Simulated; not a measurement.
# PbS (Galena, Fm-3m): energy less the reference against volume, fitted and tested on a withheld row

The database entry behind the starting cell differs from later determinations by our own check (about 0.1 % short), so it need not match the best structure at ambient conditions.

System: PbS (Galena, Fm-3m), 1 S and 1 Pb in the cell. From the study “Phonons of PbS (Galena, Fm-3m) against volume”.

Method: DFT PBE, scalar-relativistic, plane waves, PAW; PAW set soft_1. Settings shared by all rows: cutoff 420 eV. Spin-orbit coupling is left out, which can matter for the heavy elements here. Only the zone centre was solved, so an instability at another wavevector cannot show here.

Each row is one cell with its response, relaxed at fixed volume as far as symmetry leaves anything free; energies are extrapolated to zero smearing, and E0 is that at rest; imaginary frequencies occur in the series; shape and atoms are relaxed in each cell where symmetry leaves them free.

The table, with one value held back:

```tsv
volume (Å³/atom)	energy less the reference (meV/atom)
24.411	53.87
24.954	33.17
25.496	17.96
26.039	?
26.581	1.85
26.852	0.45
27.124	0.00
27.666	1.73
28.208	6.68
28.751	14.51
```

In doubt: the program warns that the response may not be converged on this k-mesh (in some of the runs), which bears on the force constants and all frequencies.

**Question.** Fit the rows given and predict the energy less the reference at volume = 26.039 Å³/atom.

**Law.** Energy against volume follows the Birch–Murnaghan form, which is a polynomial in the Eulerian strain: third order, a cubic in t = (V/26.852)^(−2/3) − 1. In symbols, E = c0 + c1 t + c2 t² + c3 t³, with energy less the reference in meV/atom.

**Fit.** Least squares on 9 rows gives c0 = 0.45682, c1 = 136.637, c2 = 10228.4 and c3 = 1562.98.

```tsv
volume (Å³/atom)	t	computed	fit	computed − fit
24.411	0.0656	53.87	53.877	-0.007
24.954	0.050085	33.17	33.154	0.016
25.496	0.035149	17.96	17.964	-0.004
26.581	0.0067853	1.85	1.855	-0.005
26.852	0	0.45	0.457	-0.007
27.124	-0.0066966	0.00	0.000	0.000
27.666	-0.019712	1.73	1.726	0.004
28.208	-0.03231	6.68	6.667	0.013
28.751	-0.044533	14.51	14.519	-0.009
```

The slope vanishes at t = -0.00669, so the minimum lies at V = 26.852 × (1 + t)^(−3/2) = 27.12 Å³/atom. There B = V d²E/dV² = (4/9)(1 + t)² (d²E/dt²) / V = 52.8 GPa.

**Prediction.** At volume = 26.039 Å³/atom, t = 0.020708, so the law predicts 7.686 meV/atom. The computed value is 7.69 meV/atom, within one unit of its last digit of the prediction. The row lies between fitted rows, so this is an interpolation. The miss is of the size of the rounding of the printed values.

Measured cost of this study's runs, whether or not they are used above (PBE, PbS, 2 atoms, cutoff 420 eV), all on 4 threads of Intel Xeon Platinum 8488C (Sapphire Rapids), shared host:

| run | k-mesh | runs | wall time |
| --- | --- | --- | --- |
| cell relaxation | 10×10×10 | 1 | 3.1 s |
| cell relaxation | 16×16×16 | 1 | 2.8 s |
| DFPT phonons and Raman tensors | 16×16×16 | 1 | 3.6 min |
| SCF | 16×16×16 | 9 | 0.98 to 1.3 s each |
| DFPT phonons | 16×16×16 | 9 | 12 to 46 s each |

[Logs are printed without paths, hosts, clocks, repeated set-up lines and the standing remarks that a program may print on its own settings, such as how far it seeks lower states.]

[Hosts, paths, dates, database ids (printed as entryN), source tags and the programs' standing remarks are cut or masked in the printed files.]
